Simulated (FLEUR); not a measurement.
## Magnetic state of SrCo2P2 from several starts

Aim: find out whether SrCo2P2 carries moments, and which collinear order costs least.

Main program and level: FLEUR MaX-R8.1; PBE; all-electron FLAPW, Dirac cores, scalar-relativistic bands.

**1. The structure**

It takes space group I4/mmm (No. 139, tetragonal). Conventional cell: a = 3.794 Å, b = 3.794 Å, c = 11.610 Å, α = 90.00°, β = 90.00°, γ = 90.00°. Nearest to Sr lie 8 P at 3.18 Å and 8 Co at 3.47 Å. Nearest to Co lie 4 P at 2.24 Å and 4 Co at 2.68 Å and 4 Sr at 3.47 Å. P has 4 Co at 2.24 Å and 4 Sr at 3.18 Å nearest. Farther neighbours are not listed.

Coordinates:

```
Sr Co P
1.0
    -1.89700    1.89700    5.80500
     1.89700   -1.89700    5.80500
     1.89700    1.89700   -5.80500
Sr Co P
1 2 2
Cartesian
  0.0000 0.0000 0.0000
  0.0000 1.8970 2.9025
  1.8970 0.0000 2.9025
  0.0000 0.0000 4.0925
  0.0000 0.0000 7.5175
```

**2. Run 1 (ferro ++)**

The parallel start is the test of whether parallel moments hold.

inpgen writes inp.xml from crystal.txt; cutoffs, mixing, functional, smearing and local orbitals are then set in the file. The k list default-1 (kpts.xml, not shown) is a Γ-centred 10×10×10 mesh; where the ranks do not divide the number of points, some are split in two of half the weight.

Input file inp.xml:

```
<?xml version="1.0" encoding="UTF-8" standalone="no"?>
<fleurInput fleurInputVersion="0.39">
   <comment>
      SrCo2P2
   </comment>
   <calculationSetup>
      <cutoffs Kmax="4.4" Gmax="13.2" GmaxXC="13.2" numbands="0"/>
      <scfLoop itmax="90" minDistance="0.00002" maxIterBroyd="15" imix="Anderson" alpha="0.05" precondParam="0.0" spinf="2.0" sdNocoIR="T"/>
      <coreElectrons ctail="T" frcor="F" kcrel="0" coretail_lmax="0"/>
      <xcFunctional name="pbe" relativisticCorrections="F"/>
      <magnetism jspins="2"/>
      <soc l_soc="F" theta="0.0" phi="0.0" spav="F"/>
      <expertModes spex="0" secvar="F"/>
      <geometryOptimization l_f="F" forcealpha="1.0" forcemix="BFGS" epsdisp="0.00001" epsforce="0.00001"/>
      <ldaU l_linMix="F" mixParam="0.05" spinf="1.0"/>
   </calculationSetup>
   <cell>
      <bzIntegration valenceElectrons="54.0" mode="hist" fermiSmearingEnergy="0.00110248">
         <kPointListSelection listName="default-1"/>
         <xi:include xmlns:xi="http://www.w3.org/2001/XInclude" href="kpts.xml"> </xi:include>
      </bzIntegration>
      <xi:include xmlns:xi="http://www.w3.org/2001/XInclude" href="sym.xml"> </xi:include>
      <bulkLattice scale="1.0">
         <bravaisMatrix>
            <row-1>   -3.5848104583661997     3.5848104583661997    10.9698601533029994</row-1>
            <row-2>    3.5848104583661997    -3.5848104583661997    10.9698601533029994</row-2>
            <row-3>    3.5848104583661997     3.5848104583661997   -10.9698601533029994</row-3>
         </bravaisMatrix>
      </bulkLattice>
   </cell>
   <atomSpecies>
      <species name="Strontium (Sr)" element="Sr" atomicNumber="38">
         <mtSphere radius="2.8" gridPoints="925" logIncrement="0.014"/>
         <atomicCutoffs lmax="10" lnonsphr="8"/>
         <electronConfig flipSpins="F">
            <coreConfig>(1s1/2) (2s1/2) (2p1/2) (2p3/2) (3s1/2) (3p1/2) (3p3/2) (3d3/2) (3d5/2)</coreConfig>
            <valenceConfig>(4s1/2) (4p1/2) (4p3/2) (5s1/2)</valenceConfig>
         </electronConfig>
         <energyParameters s="5" p="5" d="4" f="4"/>
         <lo type="SCLO" l="0" n="4" eDeriv="0"/>
         <lo type="SCLO" l="1" n="4" eDeriv="0"/>
      </species>
      <species name="Cobalt (Co2.000" element="Co" atomicNumber="27">
         <mtSphere radius="2.5" gridPoints="827" logIncrement="0.015"/>
         <atomicCutoffs lmax="10" lnonsphr="8"/>
         <electronConfig flipSpins="F">
            <coreConfig>(1s1/2) (2s1/2) (2p1/2) (2p3/2)</coreConfig>
            <valenceConfig>(3s1/2) (3p1/2) (3p3/2) (4s1/2) (3d3/2) (3d5/2)</valenceConfig>
            <stateOccupation state="(3d3/2)" spinUp="1.5" spinDown="1.3"/>
            <stateOccupation state="(3d5/2)" spinUp="3.0" spinDown="1.2"/>
         </electronConfig>
         <energyParameters s="4" p="4" d="3" f="4"/>
         <lo type="SCLO" l="0" n="3" eDeriv="0"/>
         <lo type="SCLO" l="1" n="3" eDeriv="0"/>
      </species>
      <species name="Phosphorous (P)" element="P" atomicNumber="15">
         <mtSphere radius="1.63" gridPoints="539" logIncrement="0.021"/>
         <atomicCutoffs lmax="6" lnonsphr="4"/>
         <electronConfig flipSpins="F">
            <coreConfig>(1s1/2) (2s1/2) (2p1/2) (2p3/2)</coreConfig>
            <valenceConfig>(3s1/2) (3p1/2) (3p3/2)</valenceConfig>
            <stateOccupation state="(3p1/2)" spinUp="0.500000" spinDown="0.500000"/>
            <stateOccupation state="(3p3/2)" spinUp="1.000000" spinDown="1.000000"/>
         </electronConfig>
         <energyParameters s="3" p="3" d="3" f="4"/>
      </species>
   </atomSpecies>
   <atomGroups>
      <atomGroup species="Strontium (Sr)">
         <relPos label="                   1">.0000000000 .0000000000 .0000000000</relPos>
         <force calculate="T" relaxXYZ="TTT"/>
      </atomGroup>
      <atomGroup species="Cobalt (Co2.000">
         <relPos label="                   2">-1.000/4.000 1.000/4.000 1.000/2.000</relPos>
         <relPos label="                   3">1.000/4.000 -1.000/4.000 1.000/2.000</relPos>
         <force calculate="T" relaxXYZ="TTT"/>
      </atomGroup>
      <atomGroup species="Phosphorous (P)">
         <relPos label="                   4">.3525000000 .3525000000 .0000000000</relPos>
         <relPos label="                   5">-.3525000000 -.3525000000 .0000000000</relPos>
         <force calculate="T" relaxXYZ="TTT"/>
      </atomGroup>
   </atomGroups>
   <output dos="F" band="F" slice="F">
      <bandDOS minEnergy="-.5*Htr" maxEnergy="0.5*Htr" sigma="0.015" storeEVData="T"/>
      <plotting iplot="0" polar="F">
         <plot TwoD="T" vec1="  1.0  0.0  0.0" vec2="  0.0  1.0  0.0" vec3="  0.0  0.0  1.0" zero="  0.0  0.0  0.0" file="plot"/>
      </plotting>
      <moessbauerParams electricFieldGradient="F" isomerShift="F" coreHyperfine="F" valenceHyperfine="F"/>
   </output>
</fleurInput>
```

Input file crystal.txt:

```
SrCo2P2
&input film=F cartesian=F /
-1.89700000000  1.89700000000  5.80500000000
1.89700000000  -1.89700000000  5.80500000000
1.89700000000  1.89700000000  -5.80500000000
1.8897261246
1.0 1.0 1.0

5
38 0.00000000000  0.00000000000  0.00000000000
27 0.75000000000  0.25000000000  0.50000000000 : 2.000
27 0.25000000000  0.75000000000  0.50000000000 : 2.000
15 0.35250000000  0.35250000000  0.00000000000
15 0.64750000000  0.64750000000  0.00000000000

&kpt div1=10 div2=10 div3=10 gamma=T /
```

Launch:

```
> OMP_NUM_THREADS=1 inpgen -f crystal.txt > inpgen.log  # inp.xml is then edited as shown
> OMP_NUM_THREADS=1 mpirun -n 4 fleur_MPI > fleur.log
```

What it wrote:

```text
Welcome to FLEUR        (www.flapw.de)
      MaX-Release 8.1          (www.max-centre.eu)

 ========== k-point set info ==========
 Selected k-point list: default-1
 k-point list type: mesh
 0 x 0 x 0
 Number of k points: 104

 ------------Calculation Setup---------------------------
 Number of MPI-tasks      :            4
 Number of PE/node        :            4
 Number of OMP-threads    :            1
 k-points in parallel     :            4
 pe's per k-point         :            1
 No of k-point loops      :           26
 Eigenvalue solver        :       lapack
 Number of basis functions:          853
 Approximate size of matrices (H+S) per k-point:         0.011 GB
 --------------------------------------------------------
 Iteration:     1   Distance:      21.04243881 me/bohr^3
 Iteration:     2   Distance:      18.84104742 me/bohr^3
 Iteration:     3   Distance:      15.04934342 me/bohr^3
 Iteration:     4   Distance:      12.07384009 me/bohr^3
 Iteration:     5   Distance:       7.38536519 me/bohr^3
 Iteration:     6   Distance:      12.90037620 me/bohr^3
 Iteration:     7   Distance:      13.55434097 me/bohr^3
 Iteration:     8   Distance:      10.02539050 me/bohr^3
 Iteration:     9   Distance:      10.07647248 me/bohr^3
 Iteration:    10   Distance:      24.43146134 me/bohr^3
[... 17 iterations left out ...]
 Iteration:    28   Distance:       0.00110050 me/bohr^3
 Iteration:    29   Distance:       0.00103635 me/bohr^3
 Iteration:    30   Distance:       0.00106299 me/bohr^3
 Iteration:    31   Distance:       0.00106492 me/bohr^3
 Iteration:    32   Distance:       0.00068856 me/bohr^3
 Iteration:    33   Distance:       0.00020012 me/bohr^3
 Iteration:    34   Distance:       0.00008524 me/bohr^3
 Iteration:    35   Distance:       0.00004121 me/bohr^3
 Iteration:    36   Distance:       0.00005418 me/bohr^3
 Iteration:    37   Distance:       0.00001754 me/bohr^3

 ********************************************************************
 Run finished successfully
 Stop message:
   all done
 ********************************************************************

--- out.xml (last complete iteration) ---
<iteration numberForCurrentRun="   37" overallNumber="   37">
         [... left out ...]
         <bandgap value="0.0000945850" units="eV"/>
         <sumValenceSingleParticleEnergies value="-32.1881827903" units="Htr"/>
         <FermiEnergy value="0.3372227372" units="Htr"/>
         <valenceDensity>
            <mtCharges spin="1">
               <mtCharge atomType="1" total="4.1511489" s="1.0341270" p="2.9355688" d="0.1671319" f="0.0122305"/>
               <mtCharge atomType="2" total="8.6264601" s="1.2632639" p="3.3331312" d="3.9928884" f="0.0275276"/>
               <mtCharge atomType="3" total="0.8230213" s="0.3476924" p="0.4493219" d="0.0244607" f="0.0013591"/>
            </mtCharges>
            <mtCharges spin="2">
               <mtCharge atomType="1" total="4.1467847" s="1.0334772" p="2.9350953" d="0.1638343" f="0.0122719"/>
               <mtCharge atomType="2" total="8.2785969" s="1.2577543" p="3.3375334" d="3.6462242" f="0.0275006"/>
               <mtCharge atomType="3" total="0.8235197" s="0.3474595" p="0.4488213" d="0.0256780" f="0.0013870"/>
            </mtCharges>
            <spinDependentCharge spin="1" total="27.3422883" interstitial="4.2921766" mtSpheres="23.0501117"/>
            <spinDependentCharge spin="2" total="26.6577117" interstitial="4.3066938" mtSpheres="22.3510179"/>
            <totalCharge value="54.0000000000"/>
         </valenceDensity>
         [... left out ...]
         <allElectronCharges>
            <spinDependentCharge spin="1" total="61.3422883" interstitial="4.3002357" mtSpheres="57.0420526"/>
            <spinDependentCharge spin="2" total="60.6577116" interstitial="4.3147531" mtSpheres="56.3429585"/>
            <totalCharge value="121.9999999723"/>
         </allElectronCharges>
         <magneticMomentsInMTSpheres units="muBohr">
            <globalMagMoment atomType="1" vec="0.00000   0.00000   0.00436"/>
            <localMagMoment atomType="1" vec="0.00000   0.00000   0.00436"/>
            <globalMagMoment atomType="2" vec="0.00000   0.00000   0.34786"/>
            <localMagMoment atomType="2" vec="0.00000   0.00000   0.34786"/>
            <globalMagMoment atomType="3" vec="0.00000   0.00000  -0.00050"/>
            <localMagMoment atomType="3" vec="0.00000   0.00000  -0.00050"/>
         </magneticMomentsInMTSpheres>
         <moessbauerParams unitsHFF="kG" unitsIS="e/bohr^3" unitsEFG="Htr/bohr^2">
         </moessbauerParams>
         <totalEnergy value="    -6651.1605874998" units="Htr">
            <sumOfEigenvalues value="    -3848.5649865263">
               <coreElectrons value="-3816.3768037361"/>
               <valenceElectrons value="-32.1881827903"/>
            </sumOfEigenvalues>
            <densityCoulombPotentialIntegral value="-10286.4747492653"/>
            <densityEffectivePotentialIntegral value="-10638.7510839958"/>
            <chargeDenXCDenIntegral value="-271.1931822462"/>
            <FockExchangeEnergyValence value="0.0000000000"/>
            <FockExchangeEnergyCore value="0.0000000000"/>
            <atomTypeDependentContributions atomType="1">
               <electronNucleiInteractionDifferentMTs value="3829.8700454000"/>
               <MadelungTerm value="-17.0176699171"/>
            </atomTypeDependentContributions>
            <atomTypeDependentContributions atomType="2">
               <electronNucleiInteractionDifferentMTs value="3347.3063796957"/>
               <MadelungTerm value="-9.1669183452"/>
            </atomTypeDependentContributions>
            <atomTypeDependentContributions atomType="3">
               <electronNucleiInteractionDifferentMTs value="794.9903640781"/>
               <MadelungTerm value="-28.5647506543"/>
            </atomTypeDependentContributions>
            <tkbTimesEntropy value="0.0003433608"/>
            <freeEnergy value="-6651.1609308606"/>
            <extrapolationTo0K value="-6651.1607591802"/>
         </totalEnergy>
         <densityConvergence units="me/bohr^3">
            <chargeDensity spin="1" distance="0.0000104018"/>
            <chargeDensity spin="2" distance="0.0000102396"/>
            <overallChargeDensity distance="0.0000108782"/>
            <spinDensity distance="0.0000175430"/>
         </densityConvergence>
      </iteration>
```

The job ended after 5.2 min (4 MPI ranks of AMD EPYC 9R45, shared host; peak memory 0.5 GiB; 21 min of CPU time).

Spin moment in the muffin-tin sphere by atom:

```
atom  spin moment in the muffin-tin sphere (μB)
 Sr1                                      0.004
 Co2                                      0.348
 Co3                                      0.348
  P4                                     -0.001
  P5                                     -0.001
```

Numbers from this step:

```
free energy                                                       : -180987.3091 eV
program's band gap on this mesh (in a metal only a level spacing) : 9.46e-5 eV
magnetization                                                     : 0.6846 μB
final state                                                       : ferromagnetic
```

After 37 cycles the largest moment stands at 0.348 μB.

**3. Run 2 (antiferro +-)**

An opposed order shows whether neighbours prefer unlike signs.

Changes to inp.xml since step 2:

```diff
@@ -55,2 +55,15 @@
       </species>
+      <species name="Cobalt (Co-2.000" element="Co" atomicNumber="27">
+         <mtSphere radius="2.5" gridPoints="827" logIncrement="0.015"/>
+         <atomicCutoffs lmax="10" lnonsphr="8"/>
+         <electronConfig flipSpins="F">
+            <coreConfig>(1s1/2) (2s1/2) (2p1/2) (2p3/2)</coreConfig>
+            <valenceConfig>(3s1/2) (3p1/2) (3p3/2) (4s1/2) (3d3/2) (3d5/2)</valenceConfig>
+            <stateOccupation state="(3d3/2)" spinUp="1.3" spinDown="1.5"/>
+            <stateOccupation state="(3d5/2)" spinUp="1.2" spinDown="3.0"/>
+         </electronConfig>
+         <energyParameters s="4" p="4" d="3" f="4"/>
+         <lo type="SCLO" l="0" n="3" eDeriv="0"/>
+         <lo type="SCLO" l="1" n="3" eDeriv="0"/>
+      </species>
       <species name="Phosphorous (P)" element="P" atomicNumber="15">
@@ -74,2 +87,5 @@
          <relPos label="                   2">-1.000/4.000 1.000/4.000 1.000/2.000</relPos>
+         <force calculate="T" relaxXYZ="TTT"/>
+      </atomGroup>
+      <atomGroup species="Cobalt (Co-2.000">
          <relPos label="                   3">1.000/4.000 -1.000/4.000 1.000/2.000</relPos>
```

Changes to crystal.txt since step 2:

```diff
@@ -11,3 +11,3 @@
 27 0.75000000000  0.25000000000  0.50000000000 : 2.000
-27 0.25000000000  0.75000000000  0.50000000000 : 2.000
+27 0.25000000000  0.75000000000  0.50000000000 : -2.000
 15 0.35250000000  0.35250000000  0.00000000000
```

What it wrote:

```text
[banner, memory and clock lines left out]
Welcome to FLEUR        (www.flapw.de)
      MaX-Release 8.1          (www.max-centre.eu)

 ========== k-point set info ==========
 Selected k-point list: default-1
 k-point list type: mesh
 0 x 0 x 0
 Number of k points: 104

 ------------Calculation Setup---------------------------
 Number of PE/node        :            4
 Number of OMP-threads    :            1
 k-points in parallel     :            4
 pe's per k-point         :            1
 No of k-point loops      :           26
 Eigenvalue solver        :       lapack
 Number of basis functions:          853
 Approximate size of matrices (H+S) per k-point:         0.022 GB
 Iteration:     1   Distance:      22.28178558 me/bohr^3
 Iteration:     2   Distance:      18.30170403 me/bohr^3
 Iteration:     3   Distance:      14.21211219 me/bohr^3
 Iteration:     4   Distance:      13.06701297 me/bohr^3
 Iteration:     5   Distance:       6.80914093 me/bohr^3
 Iteration:     6   Distance:       7.23850956 me/bohr^3
 Iteration:     7   Distance:       5.19786638 me/bohr^3
 Iteration:     8   Distance:       6.04943706 me/bohr^3
 Iteration:     9   Distance:       2.33832406 me/bohr^3
 Iteration:    10   Distance:       3.18782388 me/bohr^3
[... 19 iterations left out ...]
 Iteration:    30   Distance:       0.00291559 me/bohr^3
 Iteration:    31   Distance:       0.00216121 me/bohr^3
 Iteration:    32   Distance:       0.00067219 me/bohr^3
 Iteration:    33   Distance:       0.00063510 me/bohr^3
 Iteration:    34   Distance:       0.00049670 me/bohr^3
 Iteration:    35   Distance:       0.00030301 me/bohr^3
 Iteration:    36   Distance:       0.00017858 me/bohr^3
 Iteration:    37   Distance:       0.00014613 me/bohr^3
 Iteration:    38   Distance:       0.00003043 me/bohr^3
 Iteration:    39   Distance:       0.00001188 me/bohr^3

 ********************************************************************
 Run finished successfully
 Stop message:
   all done
 ********************************************************************

--- out.xml (last complete iteration) ---
<iteration numberForCurrentRun="   39" overallNumber="   39">
         [... left out ...]
         <bandgap value="0.0002311207" units="eV"/>
         <sumValenceSingleParticleEnergies value="-32.2250742491" units="Htr"/>
         <FermiEnergy value="0.3392164206" units="Htr"/>
         <valenceDensity>
            <mtCharges spin="1">
               <mtCharge atomType="1" total="4.1494617" s="1.0341078" p="2.9349128" d="0.1660356" f="0.0123156"/>
               <mtCharge atomType="2" total="8.4525127" s="1.2600261" p="3.3362400" d="3.8191398" f="0.0275022"/>
               <mtCharge atomType="3" total="8.4525133" s="1.2600262" p="3.3362401" d="3.8191403" f="0.0275022"/>
               <mtCharge atomType="4" total="0.8228900" s="0.3478893" p="0.4481915" d="0.0252574" f="0.0013713"/>
            </mtCharges>
            <mtCharges spin="2">
               <mtCharge atomType="1" total="4.1494617" s="1.0341078" p="2.9349128" d="0.1660356" f="0.0123156"/>
               <mtCharge atomType="2" total="8.4525133" s="1.2600262" p="3.3362401" d="3.8191403" f="0.0275022"/>
               <mtCharge atomType="3" total="8.4525127" s="1.2600261" p="3.3362400" d="3.8191398" f="0.0275022"/>
               <mtCharge atomType="4" total="0.8228900" s="0.3478893" p="0.4481915" d="0.0252574" f="0.0013713"/>
            </mtCharges>
            <spinDependentCharge spin="1" total="27.0000000" interstitial="4.2997323" mtSpheres="22.7002677"/>
            <spinDependentCharge spin="2" total="27.0000000" interstitial="4.2997323" mtSpheres="22.7002678"/>
            <totalCharge value="54.0000000001"/>
         </valenceDensity>
         [... left out ...]
         <magneticMomentsInMTSpheres units="muBohr">
            <globalMagMoment atomType="1" vec="0.00000   0.00000   0.00000"/>
            <localMagMoment atomType="1" vec="0.00000   0.00000   0.00000"/>
            <globalMagMoment atomType="2" vec="0.00000   0.00000   0.00000"/>
            <localMagMoment atomType="2" vec="0.00000   0.00000   0.00000"/>
            <globalMagMoment atomType="3" vec="0.00000   0.00000   0.00000"/>
            <localMagMoment atomType="3" vec="0.00000   0.00000   0.00000"/>
            <globalMagMoment atomType="4" vec="0.00000   0.00000   0.00000"/>
            <localMagMoment atomType="4" vec="0.00000   0.00000   0.00000"/>
         </magneticMomentsInMTSpheres>
         [... left out ...]
         <totalEnergy value="    -6651.1593796874" units="Htr">
            <sumOfEigenvalues value="    -3848.6299467916">
               <coreElectrons value="-3816.4048725425"/>
               <valenceElectrons value="-32.2250742491"/>
            </sumOfEigenvalues>
            <densityCoulombPotentialIntegral value="-10286.5294291423"/>
            <densityEffectivePotentialIntegral value="-10638.7967052043"/>
            <chargeDenXCDenIntegral value="-271.1861923803"/>
            <FockExchangeEnergyValence value="0.0000000000"/>
            <FockExchangeEnergyCore value="0.0000000000"/>
         [... left out ...]
            <tkbTimesEntropy value="0.0006190751"/>
            <freeEnergy value="-6651.1599987624"/>
            <extrapolationTo0K value="-6651.1596892249"/>
         </totalEnergy>
         <densityConvergence units="me/bohr^3">
            <chargeDensity spin="1" distance="0.0000074892"/>
            <chargeDensity spin="2" distance="0.0000075800"/>
            <overallChargeDensity distance="0.0000092676"/>
            <spinDensity distance="0.0000118828"/>
         </densityConvergence>
      </iteration>
```

Elapsed: 11 min, on 4 MPI ranks; peak memory 0.61 GiB; 44 min of CPU time.

The spin moment in the muffin-tin sphere vanishes on all atoms.

This step gave:

```
free energy                                                       : -180987.2837 eV
program's band gap on this mesh (in a metal only a level spacing) : 2.31e-4 eV
final state                                                       : non-magnetic
```

It lies 12.7 meV a seeded atom over the first start.

(Continued in part 2 of 2.)

[Logs and program files are shortened in this print: banners, set-up blocks, solver, clock and traceback lines can be left out without a mark of their own.]

[Logs are printed without paths, hosts, clocks, repeated set-up lines and the standing remarks that a program may print on its own settings, such as how far it seeks lower states.]

[Hosts, paths, dates, database ids (printed as entryN), source tags and the programs' standing remarks are cut or masked in the printed files.]

[Where a cell is said to come from a database of computed structures, the database is the Materials Project.]
